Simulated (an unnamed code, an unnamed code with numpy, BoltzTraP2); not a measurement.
# Band extrema and thermoelectric coefficients of RbBr, part 2 of 3

Aim: where do the bands of RbBr have their extrema, how heavy are electrons and holes, and what Seebeck coefficient follows?

unnamed code; DFT LDA, scalar-relativistic, plane waves, PAW.

So far, gap on the ground-state mesh (eV): step 2 (a first look on a coarse mesh) 3.67; step 3 (relaxing cell and atoms, k-mesh 6×6×6, smearing width 0.02 eV) 4.11. The relaxed cell has a = 3.968 Å (conventional setting).

## (6) Bands over the whole zone

A mesh of 16×16×16 points at fixed density shows where the extrema lie and feeds the interpolation.

input.yaml

```yaml
crystal:
  lattice:
    - [3.9675089043, 0.0, 0.0]
    - [0.0, 3.9675089043, 0.0]
    - [0.0, 0.0, 3.9675089043]
  atoms:
    - { symbol: Rb, position: [0.0, 0.0, 0.0] }
    - { symbol: Br, position: [0.5, 0.5, 0.5] }
kpoints:
  mp_grid: { grid: [6, 6, 6] }
  band_path:
    path:
      - [[0.0, 0.0, 0.0], [0.0, 0.5, 0.0], [0.5, 0.5, 0.0], [0.0, 0.0, 0.0], [0.5, 0.5, 0.5], [0.0, 0.5, 0.0]]
      - [[0.5, 0.5, 0.5], [0.5, 0.5, 0.0]]
    npoints: 8
hamiltonian:
  xc: lda
scf:
  occupations: { method: gaussian, width: 0.01 }
  n_extra_bands: 8
output:
  eigenvalues: true
  boltztrap: { nscf_kmesh: [16, 16, 16] }
checkpoint:
  read: start.run
  write: ck
  compress: false
  write_wavefunctions: false
  write_every: 100000
```

Launch:

```
> dft run input.yaml --threads 2 --pin off --max-ram 5120MiB --backend cpu --events-out ev --progress --plain --runs-dir out
```

Numbers of over 12 decimals in the logs are rounded to 6 here.

The program printed:

```text
[...]
Crystal: 2 atoms, lattice volume = 62.453 Å³
Basis set: ecut = 420 eV, 1213 PW (Γ)
Bands: 16, of which v1, the nominal top of the filled ones, is band 8 counted from 1 (7 counted from 0)
Symmetry: 48 space group operations
[...]
k-points: 20 of 216
[...]
SCF iter   2: F=-5868.127287 eV  HF=-5868.127287 eV  |F-HF|=9.09e-12  |Δ(HF+E_count)|=   9.48e-8  Δρ=1.54e-7  dr2=1.02e-11  ethr=1.00e-12  ⟨swp⟩=6.0  Hψ=1275  notcnv=0
SCF 1 converged in 2 iterations: F = -5868.127287 eV  dr2 = 1.02e-11
[...]
NSCF: frozen V_eff on 50 k-points
[...]
SCF converged after 2 iterations
Free energy (F): -5868.127287 eV
[...]
Internal energy: -5868.127287 eV  (E = F + TS)
E sigma→0 (E₀):  -5868.127287 eV
Fermi energy:    5.539581 eV
[...]
--- Band table (eV; the first three rows and the last of 20) ---
  k-point 0: bands = [... 4 lower, -5.3607, 3.3292, 3.3292, 3.3292, 7.5954, 8.6333, 8.6333, 13.6230, ... 4 higher]
  k-point 1: bands = [... 4 lower, -5.3411, 2.6821, 3.2934, 3.2934, 8.3503, 8.8629, 9.3855, 13.4693, ... 4 higher]
  k-point 2: bands = [... 4 lower, -5.3015, 1.7388, 3.2184, 3.2184, 9.5063, 9.8030, 10.9264, 13.0148, ... 4 higher]
  k-point 19: bands = [... 4 lower, -5.6881, 1.7815, 1.7815, 1.7815, 11.8743, 11.8743, 11.8743, 13.2702, ... 4 higher]
```

Elapsed: 3 s, on 2 threads of Arm Neoverse V2, shared host; peak memory 0.31 GiB; 5.7 s of CPU time.

The electronic bands at the labelled points (eV, zero at the Fermi level of the run; v1 is the highest filled band, c1 the lowest empty one):

| point | v3 | v2 | v1 | c1 | c2 | c3 | c4 |
| --- | --- | --- | --- | --- | --- | --- | --- |
| Γ | -2.21 | -2.21 | -2.21 | 2.06 | 3.09 | 3.09 | 8.08 |
| halfway | -3.37 | -2.28 | -2.28 | 3.50 | 3.60 | 4.62 | 7.86 |
| X | -4.19 | -2.36 | -2.36 | 4.56 | 5.32 | 5.96 | 6.42 |
| halfway | -3.73 | -2.87 | -2.21 | 3.96 | 4.64 | 6.47 | 6.67 |
| M | -3.26 | -3.26 | -2.06 | 2.97 | 4.00 | 5.81 | 5.81 |
| halfway | -3.36 | -2.85 | -2.25 | 3.97 | 4.20 | 5.49 | 6.70 |
| Γ | -2.21 | -2.21 | -2.21 | 2.06 | 3.09 | 3.09 | 8.08 |
| halfway | -3.08 | -2.99 | -2.99 | 5.13 | 5.36 | 5.36 | 5.90 |
| R | -3.76 | -3.76 | -3.76 | 6.33 | 6.33 | 6.33 | 7.73 |
| halfway | -3.60 | -3.14 | -2.74 | 4.63 | 5.26 | 5.31 | 7.09 |
| X | -4.19 | -2.36 | -2.36 | 4.56 | 5.32 | 5.96 | 6.42 |
| jump to R | -3.76 | -3.76 | -3.76 | 6.33 | 6.33 | 6.33 | 7.73 |
| halfway | -3.51 | -3.51 | -3.03 | 4.30 | 5.86 | 5.93 | 5.93 |
| M | -3.26 | -3.26 | -2.06 | 2.97 | 4.00 | 5.81 | 5.81 |

The electronic bands as a text plot (rows in eV, shown from -4.2 to 6.8 only):

```
    6.6 |      ++++ +     ++++          ++            ++++  +
    6.1 |      +++ + +  ++++            ++++++++++       +++++
    5.6 |     +   +   ++++  ++            +  +    ++    +  + ++++
    5.2 |    + ++++                     +++++    +  ++++++    +
    4.7 |   + + +++++         +       ++          ++++++++  +  +
    4.3 |    +++   + +  ++++++        ++                     +  +
    3.8 |  +++      + ++   +++++     +                        +
    3.4 |++++        +    +   ++++ +++                         +
    2.9 |+ +          ++++     +  +                             +
    2.4 | +                     ++ ++
    2.0 |+                        +
    1.5 |
    1.1 |
    0.6 |
    0.2 |
   -0.3 |
   -0.8 |
   -1.2 |
   -1.7 |
   -2.1 |******* ********************                           *
   -2.6 | *     ****          **** *****            ******    **
   -3.0 |  *        ***********       *****       ****       *
   -3.5 |   **       ** ******            ****  *****     *******
   -4.0 |     *******                         **     ******
         Γ      X      M          Γ            R        X|R     M
```

On this path the gap is indirect, 4.11 eV, with the valence top at M and the conduction bottom at Γ. The least direct gap is 4.27 eV.

## (7) Effective masses

The curvature is taken from levels at small steps around each extremum, in 13 directions and at two step lengths.

input.yaml, the sections that differ from step 6:

```yaml
kpoints:
  mp_grid: { grid: [6, 6, 6] }
output:
  eigenvalues: true
  eigenstates:
    kpoints:
      - [0.0, 0.0, 0.0]
      - [0.005051589, 0.0, 0.0]
      - [0.0, 0.005051589, 0.0]
      - [0.0, 0.0, 0.005051589]
      - [0.003572013, 0.003572013, 0.0]
      - [0.003572013, -0.003572013, 0.0]
      - [0.003572013, 0.0, 0.003572013]
      - [0.003572013, 0.0, -0.003572013]
      [... 204 more points cut here ...]
# crystal, hamiltonian, scf, checkpoint: as in step 6
```

The program printed:

```text
[...]
Crystal: 2 atoms, lattice volume = 62.453 Å³
Basis set: ecut = 420 eV, 1213 PW (Γ)
Bands: 16, of which v1, the nominal top of the filled ones, is band 8 counted from 1 (7 counted from 0)
Symmetry: 48 space group operations
[...]
k-points: 20 of 216
[...]
SCF iter   2: F=-5868.127287 eV  HF=-5868.127287 eV  |F-HF|=9.09e-12  |Δ(HF+E_count)|=   9.48e-8  Δρ=1.54e-7  dr2=1.02e-11  ethr=1.00e-12  ⟨swp⟩=6.0  Hψ=1275  notcnv=0
SCF 1 converged in 2 iterations: F = -5868.127287 eV  dr2 = 1.02e-11
[...]
SCF converged after 2 iterations
Free energy (F): -5868.127287 eV
[...]
Internal energy: -5868.127287 eV  (E = F + TS)
E sigma→0 (E₀):  -5868.127287 eV
Fermi energy:    5.539581 eV
[...]
--- Band table (eV; the first three rows and the last of 20) ---
  k-point 0: bands = [... 4 lower, -5.3607, 3.3292, 3.3292, 3.3292, 7.5954, 8.6333, 8.6333, 13.6230, ... 4 higher]
  k-point 1: bands = [... 4 lower, -5.3411, 2.6821, 3.2934, 3.2934, 8.3503, 8.8629, 9.3855, 13.4693, ... 4 higher]
  k-point 2: bands = [... 4 lower, -5.3015, 1.7388, 3.2184, 3.2184, 9.5063, 9.8030, 10.9264, 13.0148, ... 4 higher]
  k-point 19: bands = [... 4 lower, -5.6881, 1.7815, 1.7815, 1.7815, 11.8743, 11.8743, 11.8743, 13.2702, ... 4 higher]
```

Elapsed: 3.6 s, on 2 threads; peak memory 0.34 GiB; 7.1 s of CPU time.

Numbers from this step:

```
gap                             : 4.112 eV
least direct gap at the extrema : 4.266 eV
```

Principal masses from central differences at 0.008 and 0.03 1/Å; none where several bands meet, where no mass tensor could be fitted or where the gap at the point is too small for a parabola. Band extrema:

| band | point | k1 | k2 | k3 | valleys in the zone | degeneracy | E - E_VBM (eV) | direct gap there (eV) | m1 (m_e) | m2 (m_e) | m3 (m_e) | DOS mass of one valley (m_e) | conductivity mass (m_e) | non-parabolicity (1/eV) |
| --- | --- | --- | --- | --- | --- | --- | --- | --- | --- | --- | --- | --- | --- | --- |
| conduction | Γ | 0 | 0 | 0 | 1 | 1 | 4.112 | 4.266 | 0.285 | 0.285 | 0.285 | 0.285 | 0.285 | - |
| conduction | M | 0 | -0.5 | -0.5 | 3 | 1 | 5.025 | 5.025 | 0.412 | 0.5 | 0.5 | 0.469 | 0.467 | - |
| valence | M | 0 | -0.5 | -0.5 | 3 | 1 | 0 | 5.025 | 0.405 | 2.91 | 2.91 | 1.51 | 0.95 | - |
| valence | Γ | 0 | 0 | 0 | 1 | 3 | -0.1545 | 4.266 | - | - | - | - | - | - |

Cartesian directions of the cell. Directional masses, by row:

| band | point | branch from the edge | offset from the edge (eV) | m along 100 (m_e) | m along 010 (m_e) | m along 001 (m_e) | m along 110 (m_e) | m along 101 (m_e) | m along 011 (m_e) | m along 111 (m_e) |
| --- | --- | --- | --- | --- | --- | --- | --- | --- | --- | --- |
| conduction | Γ | 1 | 0 | 0.285 | 0.285 | 0.285 | 0.285 | 0.285 | 0.285 | 0.285 |
| conduction | M | 1 | 0 | 0.412 | 0.5 | 0.5 | 0.452 | 0.452 | 0.5 | 0.467 |
| valence | M | 1 | 0 | 0.404 | 2.9 | 2.9 | 0.712 | 0.712 | 2.91 | 0.951 |
| valence | Γ | 1 | 0 | 6.79 | 6.79 | 6.79 | 6.85 | 6.85 | 6.85 | 1.58 |
| valence | Γ | 2 | 0 | 6.79 | 6.79 | 6.79 | 1.14 | 1.14 | 1.14 | 1.58 |
| valence | Γ | 3 | 0 | 0.316 | 0.316 | 0.316 | 0.412 | 0.412 | 0.412 | 0.459 |

Band alignment, in eV, zero at the valence-band maximum:

|  | energy (eV) |
| --- | --- |
| conduction Γ | 4.11 |
| conduction M | 5.03 |
| valence M | 0.00 |
| valence Γ | -0.15 |
| valence Γ | -0.15 |
| valence Γ | -0.15 |

The refined gap is 4.112 eV, within a few meV of the value on the ground-state mesh.

## (8) Transport from the interpolated bands

The bands are interpolated by star functions and summed on a fine mesh. With rigid bands and one relaxation time τ, the Seebeck coefficient is free of τ and the conductivities scale with it.

This step: DFT LDA, scalar-relativistic, plane waves, PAW (unnamed code with numpy post-processing).

This step gave:

```
hole density-of-states mass at 300 K     : 3.47 m_e, all valleys
electron density-of-states mass at 300 K : 0.291 m_e, all valleys; rough where light
gap used                                 : 4.112 eV
```

Rigid bands, constant relaxation time; rows that the mesh does not resolve are left out; x, y and z agree. Transport, by row, the first 40 of 47 rows:

| T (K) | doping (cm^-3, + holes) | mu - E_VBM (eV) | S x (uV/K) | sigma/tau x (1/(Ω m s)) | kappa_e/tau x (W/(m K s)) | S² sigma/tau x (W/(m K² s)) | R_H, B along z (cm³/C) | Lorenz number (1e-8 V²/K²) | conductivity mass (m_e) | minority/majority carriers | mean S with tau ~ 1/DOS (uV/K) |
| --- | --- | --- | --- | --- | --- | --- | --- | --- | --- | --- | --- |
| 300 | -1.00e21 | 5.065 | -18.9 | 6.13e19 | 4.67e14 | 2.20e10 | -0.00622 | 2.54 | 0.46 | 1.30e-86 | 30.8 |
| 300 | -3.00e20 | 4.614 | -20.9 | 2.27e19 | 1.65e14 | 9.94e9 | -0.0208 | 2.43 | 0.372 | 1.70e-78 | -8.8 |
| 300 | -1.00e20 | 4.368 | -41.4 | 8.68e18 | 6.14e13 | 1.49e10 | -0.0624 | 2.36 | 0.325 | 6.90e-74 | -20.9 |
| 300 | -3.00e19 | 4.226 | -86.2 | 2.77e18 | 1.82e13 | 2.06e10 | -0.208 | 2.19 | 0.305 | 5.50e-71 | -58.2 |
| 300 | -1.00e19 | 4.158 | -152.4 | 9.46e17 | 5.70e12 | 2.20e10 | -0.624 | 2.01 | 0.298 | 2.30e-69 | -116.3 |
| 300 | -3.00e18 | 4.112 | -243.9 | 2.86e17 | 1.63e12 | 1.70e10 | -2.08 | 1.9 | 0.295 | 4.60e-68 | -202 |
| 300 | -1.00e18 | 4.079 | -334.8 | 9.56e16 | 5.34e11 | 1.07e10 | -6.24 | 1.86 | 0.295 | 4.90e-67 | -290.6 |
| 300 | -1.00e17 | 4.017 | -531.4 | 9.57e15 | 5.29e10 | 2.70e9 | -62.4 | 1.84 | 0.294 | 5.40e-65 | -486.1 |
| 300 | 1.00e17 | 0.1911 | 857.3 | 2.58e15 | 1.58e10 | 1.90e9 | 31.7 | 2.04 | 1.09 | 5.40e-65 | 791.7 |
| 300 | 1.00e18 | 0.1316 | 658.9 | 2.58e16 | 1.58e11 | 1.12e10 | 3.17 | 2.04 | 1.09 | 5.40e-67 | 593.3 |
| 300 | 3.00e18 | 0.1031 | 564.4 | 7.75e16 | 4.75e11 | 2.47e10 | 1.06 | 2.04 | 1.09 | 6.00e-68 | 498.8 |
| 300 | 1.00e19 | 0.0716 | 461.1 | 2.58e17 | 1.58e12 | 5.48e10 | 0.317 | 2.05 | 1.09 | 5.30e-69 | 395.6 |
| 300 | 3.00e19 | 0.0422 | 367.8 | 7.71e17 | 4.77e12 | 1.04e11 | 0.105 | 2.06 | 1.1 | 5.70e-70 | 302.5 |
| 300 | 1.00e20 | 0.0076 | 268.8 | 2.54e18 | 1.61e13 | 1.84e11 | 0.0314 | 2.1 | 1.11 | 4.50e-71 | 203.8 |
| 300 | 3.00e20 | -0.03 | 186.6 | 7.41e18 | 4.92e13 | 2.58e11 | 0.0102 | 2.21 | 1.14 | 3.50e-72 | 121.5 |
| 300 | 1.00e21 | -0.0868 | 119.4 | 2.27e19 | 1.67e14 | 3.23e11 | 0.00287 | 2.45 | 1.24 | 1.20e-73 | 47 |
| 600 | -1.00e21 | 5.046 | -38.8 | 6.11e19 | 9.91e14 | 9.22e10 | -0.00623 | 2.7 | 0.461 | 2.60e-43 | 33.4 |
| 600 | -3.00e20 | 4.608 | -41.9 | 2.26e19 | 3.21e14 | 3.95e10 | -0.0208 | 2.37 | 0.375 | 4.10e-39 | -17 |
| 600 | -1.00e20 | 4.359 | -79.6 | 8.54e18 | 1.13e14 | 5.41e10 | -0.0626 | 2.2 | 0.33 | 1.50e-36 | -44.2 |
| 600 | -3.00e19 | 4.207 | -149.6 | 2.71e18 | 3.25e13 | 6.07e10 | -0.209 | 2 | 0.312 | 9.70e-35 | -108.5 |
| 600 | -1.00e19 | 4.12 | -231.8 | 9.20e17 | 1.05e13 | 4.94e10 | -0.625 | 1.89 | 0.306 | 1.50e-33 | -186.9 |
| 600 | -3.00e18 | 4.047 | -330.7 | 2.78e17 | 3.08e12 | 3.04e10 | -2.08 | 1.85 | 0.304 | 2.10e-32 | -283.9 |
| 600 | -1.00e18 | 3.987 | -424 | 9.28e16 | 1.02e12 | 1.67e10 | -6.25 | 1.83 | 0.304 | 2.00e-31 | -376.5 |
| 600 | -1.00e17 | 3.867 | -621.8 | 9.28e15 | 1.02e11 | 3.59e9 | -62.5 | 1.83 | 0.304 | 2.10e-29 | -573.9 |
| 600 | 1.00e17 | 0.4522 | 988.6 | 2.09e15 | 2.60e10 | 2.04e9 | 28.5 | 2.07 | 1.35 | 2.10e-29 | 892.5 |
| 600 | 1.00e18 | 0.3331 | 790.2 | 2.09e16 | 2.60e11 | 1.30e10 | 2.85 | 2.07 | 1.35 | 2.10e-31 | 694.1 |
| 600 | 3.00e18 | 0.2763 | 695.6 | 6.27e16 | 7.80e11 | 3.03e10 | 0.949 | 2.07 | 1.35 | 2.30e-32 | 599.5 |
| 600 | 1.00e19 | 0.2139 | 592 | 2.09e17 | 2.60e12 | 7.32e10 | 0.284 | 2.07 | 1.35 | 2.10e-33 | 495.9 |
| 600 | 3.00e19 | 0.1567 | 497.9 | 6.25e17 | 7.78e12 | 1.55e11 | 0.0946 | 2.07 | 1.35 | 2.30e-34 | 401.7 |
| 600 | 1.00e20 | 0.093 | 396 | 2.07e18 | 2.58e13 | 3.25e11 | 0.0282 | 2.07 | 1.36 | 2.00e-35 | 299.7 |
| 600 | 3.00e20 | 0.0322 | 306.6 | 6.10e18 | 7.57e13 | 5.73e11 | 0.00923 | 2.07 | 1.39 | 2.10e-36 | 209.7 |
| 600 | 1.00e21 | -0.0419 | 218.1 | 1.92e19 | 2.35e14 | 9.15e11 | 0.0026 | 2.04 | 1.46 | 1.50e-37 | 120.8 |
| 900 | -3.00e20 | 4.598 | -63.5 | 2.23e19 | 4.71e14 | 8.99e10 | -0.0209 | 2.35 | 0.379 | 9.00e-26 | -25.9 |
| 900 | -1.00e20 | 4.342 | -113.5 | 8.34e18 | 1.57e14 | 1.07e11 | -0.0627 | 2.09 | 0.338 | 7.30e-24 | -68.4 |
| 900 | -3.00e19 | 4.174 | -195.2 | 2.63e18 | 4.56e13 | 1.00e11 | -0.209 | 1.93 | 0.321 | 2.10e-22 | -146.4 |
| 900 | -1.00e19 | 4.065 | -282.4 | 8.91e17 | 1.49e13 | 7.11e10 | -0.627 | 1.86 | 0.316 | 2.60e-21 | -231.9 |
| 900 | -3.00e18 | 3.963 | -383.5 | 2.69e17 | 4.43e12 | 3.95e10 | -2.09 | 1.83 | 0.315 | 3.20e-20 | -332.1 |
| 900 | -1.00e18 | 3.875 | -477.3 | 8.97e16 | 1.47e12 | 2.04e10 | -6.27 | 1.82 | 0.314 | 3.00e-19 | -425.7 |
| 900 | -1.00e17 | 3.696 | -675.4 | 8.98e15 | 1.47e11 | 4.10e9 | -62.7 | 1.82 | 0.314 | 3.10e-17 | -623.7 |
| 900 | 1.00e17 | 0.7465 | 1057 | 1.73e15 | 2.51e10 | 1.93e9 | 24.7 | 1.61 | 1.63 | 3.10e-17 | 969 |

Mean of the diagonal. Seebeck coefficient against p-type doping:

| p-type doping (cm^-3) | 300 K (μV/K) | 600 K (μV/K) | 900 K (μV/K) |
| --- | --- | --- | --- |
| 1.0e17 | 857 | 989 | 1057 |
| 1.0e18 | 659 | 790 | 859 |
| 3.0e18 | 564 | 696 | 764 |
| 1.0e19 | 461 | 592 | 660 |
| 3.0e19 | 368 | 498 | 566 |
| 1.0e20 | 269 | 396 | 463 |
| 3.0e20 | 187 | 307 | 370 |
| 1.0e21 | 119 | 218 | 272 |

The density of states has structure finer than the step of the table below, so its rows give means over 0.2 eV, whole bins alone (the curve runs from -1.5 to 5.58 eV). Peaks (eV: height): -1.38: 5.77, -0.26: 6.71.

Table of density of states by energy, zero at the valence-band maximum; means over each step:

| energy (eV) | density of states (states/eV/cell) |
| --- | --- |
| -1.4 | 5.10 |
| -1.2 | 3.33 |
| -1.0 | 2.88 |
| -0.8 | 2.71 |
| -0.6 | 2.91 |
| -0.4 | 4.07 |
| -0.2 | 4.42 |
| 0.0 | 0.319 |
| 0.2 | 0 |
| 0.4 | 0 |
| 0.6 | 0 |
| 0.8 | 0 |
| 1.0 | 0 |
| 1.2 | 0 |
| 1.4 | 0 |
| 1.6 | 0 |
| 1.8 | 0 |
| 2.0 | 0 |
| 2.2 | 0 |
| 2.4 | 0 |
| 2.6 | 0 |
| 2.8 | 0 |
| 3.0 | 0 |
| 3.2 | 0 |
| 3.4 | 0 |
| 3.6 | 0 |
| 3.8 | 0 |
| 4.0 | 1.0e-4 |
| 4.2 | 0.0185 |
| 4.4 | 0.0418 |
| 4.6 | 0.0611 |
| 4.8 | 0.0849 |
| 5.0 | 0.138 |
| 5.2 | 0.399 |
| 5.4 | 0.695 |

Settings: bands on 16×16×16 points, 1115 star functions (5 a point), sums on 96×96×96; no shift of the gap.

The thermal density-of-states mass of electrons, 0.29 mₑ, agrees with 0.28 mₑ from the curvature and the valley count.

(Part 2 of 3 ends here.)

[Launcher and loader lines and one remark on files are left out of these logs.]

[Logs are printed without paths, hosts, clocks, repeated set-up lines and the standing remarks that a program may print on its own settings, such as how far it seeks lower states.]

[Hosts, paths, dates, database ids (printed as entryN), source tags and the programs' standing remarks are cut or masked in the printed files.]
